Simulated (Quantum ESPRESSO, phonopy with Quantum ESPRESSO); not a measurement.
# Grüneisen parameters and expansion of CaS (Fm-3m), part 5 of 8

Aim: how the vibrations of CaS shift with volume, and the expansion that follows.

Experimental results on record:
- heat capacity C_P per formula unit 47.4 J/mol/K near room temperature (given in “High-Throughput Prediction of Finite-Temperature Properties using the Quasi-Harmonic Approximation”, 2016, arXiv:1603.06924)

Quantum ESPRESSO 7.5; DFT LDA, scalar-relativistic, plane waves, PseudoDojo norm-conserving pseudopotentials.

So far. Step 4 (Self-consistent run): On a basis chosen for the relaxed cell the pressure is -0.004 GPa, small enough for phonons. Step 5 (Zone-centre response): The Born charges sum to zero within 0.0038 e; the rest is removed before use. Acoustic frequencies in this log differ from zero by the error of the sum rule, which ph.x does not impose.

The database entry behind the starting cell differs from later determinations by our own check (0.1 to 0.3 % short, probably kX units), so it need not match the best structure at ambient conditions.

**6. A displaced supercell**

One atom (for the harmonic constants) or a pair of atoms (for the cubic ones) is moved by a few hundredths of an ångström; the forces on all atoms give a column of force constants. The threshold is tight because the forces are small.

System of this step: CaS. The structure is orthorhombic, space group Imm2 (No. 44). Conventional cell: a = 7.866 Å, b = 11.124 Å, c = 7.866 Å, α = 90.00°, β = 90.00°, γ = 90.00°. Nearest to Ca lie 6 S at 2.78 Å. Nearest to Ca lie 6 S at 2.78 to 2.80 Å. Nearest to Ca lie 6 S at 2.77 to 2.78 Å. Nearest to S lie 6 Ca at 2.77 to 2.80 Å. Nearest to S lie 6 Ca at 2.78 Å. Farther neighbours and most contacts between anions are not listed.

The input, disp-00002.in:

```
&control
   calculation = 'scf'
   prefix = 'x'
   outdir = './tmp'
   pseudo_dir = './pseudo'
   tprnfor = .true.
   disk_io = 'none'
/
&system
   ibrav = 0
   nat = 16
   ntyp = 2
   ecutwfc = 72.0
   occupations = 'fixed'
   nbnd = 66
/
&electrons
   conv_thr = 1.0d-11
   mixing_beta = 0.7
   electron_maxstep = 100
/
ATOMIC_SPECIES
 Ca     40.0780  Ca.upf
 S      32.0600  S.upf
CELL_PARAMETERS angstrom
     0.000000000    5.562220498    5.562220498
     5.562220498    0.000000000    5.562220498
     5.562220498    5.562220498    0.000000000
ATOMIC_POSITIONS crystal
 Ca     0.000000000   0.000000000   0.000000000
 Ca     0.500000000   0.000000000   0.000000000
 Ca     0.000000000   0.500000000   0.000000000
 Ca     0.500000000   0.500000000   0.000000000
 Ca     0.000000000   0.000000000   0.500000000
 Ca     0.500000000   0.000000000   0.500000000
 Ca     0.000000000   0.500000000   0.500000000
 Ca     0.500000000   0.500000000   0.500000000
 S      0.252542534   0.250000000   0.250000000
 S      0.750000000   0.250000000   0.250000000
 S      0.250000000   0.750000000   0.250000000
 S      0.750000000   0.750000000   0.250000000
 S      0.250000000   0.250000000   0.750000000
 S      0.750000000   0.250000000   0.750000000
 S      0.250000000   0.750000000   0.750000000
 S      0.750000000   0.750000000   0.750000000
K_POINTS automatic
 3 3 3 0 0 0
```

Started as:

```bash
OMP_NUM_THREADS=1 mpirun -n 4 pw.x -nk 4 -in disp-00002.in > disp-00002.out
```

Output:

```text
[banner, memory and clock lines left out]
Program PWSCF v.7.5

     Message from routine setup:
     using ibrav=0 with symmetry is DISCOURAGED, use correct ibrav instead

     G-vector sticks info

     bravais-lattice index     =            0
     lattice parameter (alat)  =      14.8649  a.u.
     unit-cell volume          =    2322.5828 (a.u.)^3
     number of atoms/cell      =           16
     number of atomic types    =            2
     number of electrons       =       128.00
     number of Kohn-Sham states=           66
     kinetic-energy cutoff     =      72.0000  Ry
     charge density cutoff     =     288.0000  Ry
     scf convergence threshold =      1.0E-11
     mixing beta               =       0.7000
     number of iterations used =            8  plain     mixing
     Exchange-correlation= SLA  PW   NOGX NOGC
                           (   1   4   0   0   0   0   0)

     celldm(1)=  14.864903  celldm(2)=   0.000000  celldm(3)=   0.000000
     celldm(4)=   0.000000  celldm(5)=   0.000000  celldm(6)=   0.000000

     crystal axes: (cart. coord. in units of alat)
               a(1) = (   0.000000   0.707107   0.707107 )
               a(2) = (   0.707107   0.000000   0.707107 )
               a(3) = (   0.707107   0.707107   0.000000 )

     reciprocal axes: (cart. coord. in units 2 pi/alat)
               b(1) = ( -0.707107  0.707107  0.707107 )
               b(2) = (  0.707107 -0.707107  0.707107 )
               b(3) = (  0.707107  0.707107 -0.707107 )

     PseudoPot. # 1 for Ca read from file:
     ./pseudo/Ca.upf
     Pseudo is Norm-conserving + core correction, Zval = 10.0
     Using radial grid of 1724 points,  6 beta functions with:
                l(1) =   0
                l(2) =   0
                l(3) =   1
                l(4) =   1
                l(5) =   2
                l(6) =   2

     PseudoPot. # 2 for S  read from file:
     ./pseudo/S.upf
     Pseudo is Norm-conserving + core correction, Zval =  6.0
     Using radial grid of 1132 points,  6 beta functions with:
                l(1) =   0
                l(2) =   0
                l(3) =   1
                l(4) =   1
                l(5) =   2
                l(6) =   2

     atomic species   valence    mass     pseudopotential
     Ca               10.00    40.07800     Ca( 1.00)
     S                 6.00    32.06000     S ( 1.00)

      4 Sym. Ops. (no inversion) found ( 2 have fractional translation)

   Cartesian axes

     site n.     atom                  positions (alat units)
         1        Ca     tau(   1) = (   0.0000000   0.0000000   0.0000000  )
         2        Ca     tau(   2) = (   0.0000000   0.3535534   0.3535534  )
         3        Ca     tau(   3) = (   0.3535534   0.0000000   0.3535534  )
         4        Ca     tau(   4) = (   0.3535534   0.3535534   0.7071068  )
         5        Ca     tau(   5) = (   0.3535534   0.3535534   0.0000000  )
         6        Ca     tau(   6) = (   0.3535534   0.7071068   0.3535534  )
         7        Ca     tau(   7) = (   0.7071068   0.3535534   0.3535534  )
         8        Ca     tau(   8) = (   0.7071068   0.7071068   0.7071068  )
         9        S      tau(   9) = (   0.3535534   0.3553512   0.3553512  )
        10        S      tau(  10) = (   0.3535534   0.7071068   0.7071068  )
        11        S      tau(  11) = (   0.7071068   0.3535534   0.7071068  )
        12        S      tau(  12) = (   0.7071068   0.7071068   1.0606602  )
        13        S      tau(  13) = (   0.7071068   0.7071068   0.3535534  )
        14        S      tau(  14) = (   0.7071068   1.0606602   0.7071068  )
        15        S      tau(  15) = (   1.0606602   0.7071068   0.7071068  )
        16        S      tau(  16) = (   1.0606602   1.0606602   1.0606602  )

     number of k points=     8
                       cart. coord. in units 2pi/alat
        k(    1) = (   0.0000000   0.0000000   0.0000000), wk =   0.0740741
        k(    2) = (   0.2357023   0.2357023  -0.2357023), wk =   0.2962963
        k(    3) = (   0.4714045   0.0000000  -0.0000000), wk =   0.1481481
        k(    4) = (  -0.0000000  -0.4714045   0.4714045), wk =   0.1481481
        k(    5) = (   0.2357023   0.2357023   0.2357023), wk =   0.2962963
        k(    6) = (  -0.0000000   0.4714045   0.0000000), wk =   0.2962963
        k(    7) = (  -0.4714045  -0.0000000  -0.4714045), wk =   0.5925926
        k(    8) = (   0.0000000   0.4714045   0.4714045), wk =   0.1481481

     Dense  grid:   191633 G-vectors     FFT dimensions: (  90,  90,  90)

     Initial potential from superposition of free atoms

     starting charge     127.9654, renormalised to     128.0000
     Starting wfcs are   72 randomized atomic wfcs

     per-process dynamical memory:   278.6 Mb

     Self-consistent Calculation

     iteration #  1     ecut=    72.00 Ry     beta= 0.70
     Davidson diagonalization with overlap
     ethr =  1.00E-02,  avg # of iterations =  7.5

     Threshold (ethr) on eigenvalues was too large:
     Diagonalizing with lowered threshold

     Davidson diagonalization with overlap
     ethr =  6.85E-04,  avg # of iterations =  7.5

     total energy              =    -798.21768036 Ry
     estimated scf accuracy    <       0.52510867 Ry

     iteration #  2     ecut=    72.00 Ry     beta= 0.70
     Davidson diagonalization with overlap
     ethr =  4.10E-04,  avg # of iterations =  8.0

     total energy              =    -798.35523111 Ry
     estimated scf accuracy    <       0.19402552 Ry

     iteration #  3     ecut=    72.00 Ry     beta= 0.70
     Davidson diagonalization with overlap
     ethr =  1.52E-04,  avg # of iterations =  4.4

     total energy              =    -798.39639003 Ry
     estimated scf accuracy    <       0.00274944 Ry

     iteration #  4     ecut=    72.00 Ry     beta= 0.70
     Davidson diagonalization with overlap
     ethr =  2.15E-06,  avg # of iterations = 13.6

     total energy              =    -798.39921687 Ry
     estimated scf accuracy    <       0.00290462 Ry

     iteration #  5     ecut=    72.00 Ry     beta= 0.70
     Davidson diagonalization with overlap
     ethr =  2.15E-06,  avg # of iterations =  3.6

     total energy              =    -798.39934204 Ry
     estimated scf accuracy    <       0.00040971 Ry

     iteration #  6     ecut=    72.00 Ry     beta= 0.70
     Davidson diagonalization with overlap
     ethr =  3.20E-07,  avg # of iterations =  4.5

     total energy              =    -798.39953066 Ry
     estimated scf accuracy    <       0.00007517 Ry

     iteration #  7     ecut=    72.00 Ry     beta= 0.70
     Davidson diagonalization with overlap
     ethr =  5.87E-08,  avg # of iterations =  2.2

     total energy              =    -798.39954974 Ry
     estimated scf accuracy    <       0.00000039 Ry

     iteration #  8     ecut=    72.00 Ry     beta= 0.70
     Davidson diagonalization with overlap
     ethr =  3.06E-10,  avg # of iterations =  7.2

     total energy              =    -798.39955113 Ry
     estimated scf accuracy    <       0.00000086 Ry

     iteration #  9     ecut=    72.00 Ry     beta= 0.70
     Davidson diagonalization with overlap
     ethr =  3.06E-10,  avg # of iterations =  4.0

     total energy              =    -798.39955127 Ry
     estimated scf accuracy    <       0.00000003 Ry

     iteration # 10     ecut=    72.00 Ry     beta= 0.70
     Davidson diagonalization with overlap
     ethr =  2.38E-11,  avg # of iterations =  5.8

     total energy              =    -798.39955128 Ry
     estimated scf accuracy    <          1.3E-09 Ry

     iteration # 11     ecut=    72.00 Ry     beta= 0.70
     Davidson diagonalization with overlap
     ethr =  1.05E-12,  avg # of iterations =  5.9

     total energy              =    -798.39955129 Ry
     estimated scf accuracy    <          4.6E-10 Ry

     iteration # 12     ecut=    72.00 Ry     beta= 0.70
     Davidson diagonalization with overlap
     ethr =  3.59E-13,  avg # of iterations =  2.0

     total energy              =    -798.39955129 Ry
     estimated scf accuracy    <          1.1E-10 Ry

     iteration # 13     ecut=    72.00 Ry     beta= 0.70
     Davidson diagonalization with overlap
     ethr =  1.00E-13,  avg # of iterations =  4.4

     End of self-consistent calculation

          k = 0.0000 0.0000 0.0000 ( 23973 PWs)   bands (ev):

   -32.0416 -32.0292 -32.0235 -32.0206 -32.0205 -32.0150 -32.0085 -32.0061
   -13.5058 -13.5055 -13.5055 -13.5054 -13.4379 -13.4376 -13.4373 -13.3329
   -13.3329 -13.3327 -13.3320 -13.3319 -13.3318 -13.2828 -13.2828 -13.2818
   -13.2812 -13.2812 -13.2807 -13.2799 -13.2798 -13.2622 -13.2613 -13.2605
    -4.9670  -4.2519  -4.2519  -4.2519  -3.9681  -3.9681  -3.9681  -3.9680
     3.1502   3.1503   3.1503   3.1503   4.1182   4.1182   4.1183   5.2364
     5.2364   5.2364   5.2365   5.2365   5.2365   5.2365   5.2366   5.7100
     5.7100   5.7100   5.7100   5.7101   5.7101   6.5789   6.5789   6.5789
     8.5512   8.5513

          k = 0.2357 0.2357-0.2357 ( 24006 PWs)   bands (ev):

   -32.0378 -32.0312 -32.0229 -32.0217 -32.0191 -32.0164 -32.0085 -32.0073
   -13.4728 -13.4727 -13.4726 -13.4476 -13.4282 -13.4277 -13.4273 -13.3484
   -13.3478 -13.3471 -13.3285 -13.3201 -13.3200 -13.3197 -13.3107 -13.3093
   -13.3071 -13.2951 -13.2940 -13.2932 -13.2762 -13.2757 -13.2671 -13.2662
    -4.7401  -4.2451  -4.1837  -4.1829  -4.1821  -4.0421  -4.0413  -4.0404
     3.5290   3.5311   3.5331   3.8241   4.1012   4.1024   4.1036   5.0209
     5.0242   5.0272   5.1127   5.1175   5.1227   5.3449   5.3450   5.3451
     5.4206   5.4953   5.4953   5.5806   5.5807   5.5808   6.1401   6.1402
     9.3968   9.4004

          k = 0.4714 0.0000-0.0000 ( 23976 PWs)   bands (ev):

[...]
8.9272  10.0241

          k =-0.0000-0.4714 0.4714 ( 23938 PWs)   bands (ev):

[...]
9.9903   9.9904

          k = 0.2357 0.2357 0.2357 ( 24006 PWs)   bands (ev):

[...]
9.3969   9.3987

          k =-0.0000 0.4714 0.0000 ( 23976 PWs)   bands (ev):

[...]
8.9271  10.0238

          k =-0.4714-0.0000-0.4714 ( 23938 PWs)   bands (ev):

[...]
9.9899   9.9909

          k = 0.0000 0.4714 0.4714 ( 23938 PWs)   bands (ev):

   -32.0359 -32.0290 -32.0251 -32.0227 -32.0192 -32.0163 -32.0105 -32.0063
   -13.4370 -13.4314 -13.4269 -13.4211 -13.4171 -13.4070 -13.4043 -13.3855
   -13.3832 -13.3606 -13.3592 -13.3412 -13.3388 -13.3151 -13.3123 -13.3070
   -13.3015 -13.3014 -13.2999 -13.2934 -13.2913 -13.2911 -13.2897 -13.2662
    -4.4526  -4.3563  -4.3562  -4.1617  -4.1616  -4.0636  -4.0633  -4.0629
     3.9577   3.9578   4.0093   4.0097   4.0854   4.1835   4.1835   4.4855
     4.5460   4.7563   4.7563   5.1787   5.1788   5.1992   5.1992   5.3202
     5.3206   5.3289   5.5442   5.5443   5.6458   5.7400   5.7683   5.7684
     9.9904   9.9905

     highest occupied, lowest unoccupied level (ev):     6.5789    8.5512

!    total energy              =    -798.39955129 Ry
     estimated scf accuracy    <          7.3E-13 Ry

     The total energy is the sum of the following terms:
     one-electron contribution =    -200.79607957 Ry
     hartree contribution      =     144.84369030 Ry
     xc contribution           =    -168.34274245 Ry
     ewald contribution        =    -574.10441957 Ry

     convergence has been achieved in  13 iterations

     Forces acting on atoms (cartesian axes, Ry/au):

     atom    1 type  1   force =     0.00000158   -0.00000478   -0.00000478
     atom    2 type  1   force =     0.00000216    0.00011014    0.00011014
     atom    3 type  1   force =     0.00000000    0.00080140    0.00011306
     atom    4 type  1   force =     0.00000000    0.00010685    0.00087989
     atom    5 type  1   force =     0.00000000    0.00011306    0.00080140
     atom    6 type  1   force =     0.00000000    0.00087989    0.00010685
     atom    7 type  1   force =    -0.00000216    0.00011014    0.00011014
     atom    8 type  1   force =    -0.00000158   -0.00000478   -0.00000478
     atom    9 type  2   force =    -0.00000000   -0.00319595   -0.00319595
     atom   10 type  2   force =     0.00000000    0.00054956    0.00054956
     atom   11 type  2   force =     0.00032557   -0.00005191    0.00022386
     atom   12 type  2   force =    -0.00032557    0.00022386   -0.00005191
     atom   13 type  2   force =     0.00032557    0.00022386   -0.00005191
     atom   14 type  2   force =    -0.00032557   -0.00005191    0.00022386
     atom   15 type  2   force =    -0.00000000   -0.00010170   -0.00010170
     atom   16 type  2   force =     0.00000000    0.00029229    0.00029229

     Total force =     0.004979     Total SCF correction =     0.000001
     Message from routine punch:
     Nothing written, as per user request (disk_io='none')
```

Elapsed: 3.1 min, on 4 MPI ranks of Arm Neoverse V1, shared host.

Numbers from this step:

| Property | Result |
| --- | --- |
| gap on the k-mesh | 1.972 eV |

Force by atom:

```csv
atom,x (eV/Å),y (eV/Å),z (eV/Å),size
Ca1,0.000,0.000,0.000,0.000
Ca2,0.000,0.003,0.003,0.004
Ca3,0.000,0.021,0.003,0.021
Ca4,0.000,0.003,0.023,0.023
Ca5,0.000,0.003,0.021,0.021
Ca6,0.000,0.023,0.003,0.023
Ca7,0.000,0.003,0.003,0.004
Ca8,0.000,0.000,0.000,0.000
S9,0.000,-0.082,-0.082,0.116
S10,0.000,0.014,0.014,0.020
S11,0.008,-0.001,0.006,0.010
S12,-0.008,0.006,-0.001,0.010
S13,0.008,0.006,-0.001,0.010
S14,-0.008,-0.001,0.006,0.010
S15,0.000,-0.003,-0.003,0.004
S16,0.000,0.008,0.008,0.011
```

At this level the gap is 1.97 eV on the k-mesh of the self-consistent run, which can miss the band edges.

**7. A displaced supercell**

One atom (for the harmonic constants) or a pair of atoms (for the cubic ones) is moved by a few hundredths of an ångström; the forces on all atoms give a column of force constants. The threshold is tight because the forces are small.

disp-00001.in, as its differences from disp-00002.in of step 6:

```diff
@@ -29,3 +29,3 @@
 ATOMIC_POSITIONS crystal
- Ca     0.000000000   0.000000000   0.000000000
+ Ca     0.002542534   0.000000000   0.000000000
  Ca     0.500000000   0.000000000   0.000000000
@@ -37,3 +37,3 @@
  Ca     0.500000000   0.500000000   0.500000000
- S      0.252542534   0.250000000   0.250000000
+ S      0.250000000   0.250000000   0.250000000
  S      0.750000000   0.250000000   0.250000000
```

Started as:

```bash
OMP_NUM_THREADS=1 mpirun -n 4 pw.x -nk 4 -in disp-00001.in > disp-00001.out
```

Output:

```text
[banner, memory and clock lines left out]
Program PWSCF v.7.5

     Message from routine setup:
     using ibrav=0 with symmetry is DISCOURAGED, use correct ibrav instead

     G-vector sticks info

     bravais-lattice index     =            0
     lattice parameter (alat)  =      14.8649  a.u.
     unit-cell volume          =    2322.5828 (a.u.)^3
     number of atoms/cell      =           16
     number of atomic types    =            2
     number of electrons       =       128.00
[...]
atom    1 type  1   force =     0.00000000   -0.00332111   -0.00332111
     atom    2 type  1   force =     0.00000000    0.00088522    0.00088522
     atom    3 type  1   force =     0.00068898   -0.00003240    0.00019601
[...]
atom   15 type  2   force =     0.00000597    0.00011027    0.00011027
     atom   16 type  2   force =     0.00000025   -0.00000487   -0.00000487

     Total force =     0.005439     Total SCF correction =     0.000007
     Message from routine punch:
     Nothing written, as per user request (disk_io='none')
[key lines of the parts left out:]
!    total energy              =    -798.39954794 Ry
convergence has been achieved in  13 iterations
```

It took 3.7 min on 4 MPI ranks.

**8. Phonons, V/V0 1**

This step: DFT LDA, scalar-relativistic, plane waves, PseudoDojo norm-conserving pseudopotentials (phonopy with Quantum ESPRESSO 4.10.0 / 7.5).

Elapsed: 3.7 min, on 8 threads; 27 min of CPU time.

This step gave:

- point group: m-3m
- highest frequency: 352.8 cm⁻¹
- Debye temperature from the second moment: 401 K
- lowest frequency on the path: 0 cm⁻¹
- zero-point energy: 0.07728 eV/cell
- Γ frequencies: 0, 0, 0, 242.1, 242.1, 242.1 cm⁻¹ (negative: imaginary)

Phonopy, LO-TO term from ph.x's tensors. The phonon branches at the labelled points (cm⁻¹):

```csv
point,branch 1,branch 2,branch 3,branch 4,branch 5,branch 6
Γ,0,0,0,242,242,353
halfway,100,100,192,251,251,289
X,122,122,185,250,250,267
halfway,126,143,182,246,251,267
U,138,174,188,236,252,266
jump to K,138,174,188,236,252,266
halfway,116,142,190,212,256,313
Γ,0,0,0,242,242,353
halfway,114,114,164,231,231,336
L,173,173,209,209,272,285
halfway,159,166,221,222,261,265
W,161,161,197,216,263,263
halfway,136,154,179,240,255,267
X,122,122,185,250,250,267
```

The phonon branches as a text plot (rows in cm⁻¹):

```
    345 |**                        *********
    331 |  **                    **         ***
    316 |    *                  *              *
    301 |                                       *
    287 |     **              **                 ***
    272 |            *******                     *****      *****
    257 |     ******* ***** *******             *    ************
    243 |*****       *********     *********                 ****
    228 |                  *     ****       ****      **   **
    213 |       ***         *****              ******* ****
    198 |     **   **         **             **          **
    184 |            ******     *                          ******
    169 |                ***                *   *********  **
    154 |    *          *  ***** **            *      ********
    140 |              * **   ***            **              **
    125 |         *******                  *                  ***
    110 |  **   **              *****       *
     96 |     **                 **
     81 |    *                     **    ***
     66 |                          **    **
     51 | ***                        *
     37 | *                          *  *
     22 |
      7 |*                            **
         Γ           X  U|K            Γ         L        W     X
```

Harmonic. Thermo, by row:

```csv
T (K),F_vib (meV/atom),S (J/mol-atom/K),C_V (J/mol-atom/K)
0,38.64,0,0
50,38.51,1.133,3.558
100,36.64,6.533,12.69
150,31.61,12.8,17.96
200,23.5,18.37,20.6
250,12.71,23.14,22.02
300,-0.36,27.23,22.86
350,-15.42,30.8,23.38
400,-32.21,33.94,23.73
450,-50.54,36.76,23.98
500,-70.26,39.29,24.16
550,-91.22,41.6,24.29
600,-113.3,43.72,24.39
650,-136.5,45.67,24.47
700,-160.7,47.49,24.54
750,-185.7,49.19,24.59
800,-211.6,50.77,24.63
850,-238.3,52.27,24.66
900,-265.8,53.68,24.7
950,-293.9,55.01,24.72
1000,-322.8,56.28,24.74
```

The modes has structure finer than the step of the table below, so its rows give means over 20 cm⁻¹, whole bins alone (the curve runs from -10 to 372 cm⁻¹). Peaks (cm⁻¹: height): Ca 165.6: 0.0366, 204.1: 0.0168, 252.2: 0.0243; S 136.7: 0.0110, 206.5: 0.0282, 252.2: 0.0386.

Phonopy on the run's constants, 17x17x17 mesh, Gaussian sigma 2.7 cm⁻¹. The modes by wavenumber; means over each step; values in 1/cm⁻¹/cell:

```csv
wavenumber (cm⁻¹),Ca,S
0,1.7e-5,1.3e-5
20,1.0e-4,8.1e-5
40,3.5e-4,2.8e-4
60,8.2e-4,6.4e-4
80,0.00187,0.00143
100,0.00376,0.00276
120,0.0102,0.00691
140,0.0178,0.0101
160,0.0291,0.00957
180,0.0123,0.00488
200,0.0107,0.0160
220,0.00995,0.0215
240,0.0182,0.0278
260,0.0205,0.0337
280,0.00624,0.00570
300,0.00388,0.00389
320,0.00257,0.00285
340,0.00144,0.00171
360,9.0e-5,1.1e-4
```

No LO-TO term. Modes at Γ, with each element's share of the kinetic energy:

```csv
mode,frequency (cm⁻¹),symmetry,Ca %,S %
1,0.0,T1u,56,44
2,0.0,T1u,56,44
3,0.0,T1u,56,44
4,242.1,T1u,44,56
5,242.1,T1u,44,56
6,242.1,T1u,44,56
```

Displacements in mode 4 (242.1 cm⁻¹), the largest set to 1:
```
Ca1 -0.80  0.00  0.00
S2   1.00  0.00  0.00
```

No mode is imaginary beyond numerical noise along the path.

The time given is that of the 2 pw.x runs on displaced cells behind this step.

(Continued in part 6 of 8.)

[Logs are printed without paths, hosts, clocks, repeated set-up lines and the standing remarks that a program may print on its own settings, such as how far it seeks lower states.]

[Hosts, paths, dates, database ids (printed as entryN), source tags and the programs' standing remarks are cut or masked in the printed files.]

[A step with changed settings may run another functional than the one named; its input shows which.]

[Of the runs on displaced cells, only some may be shown.]
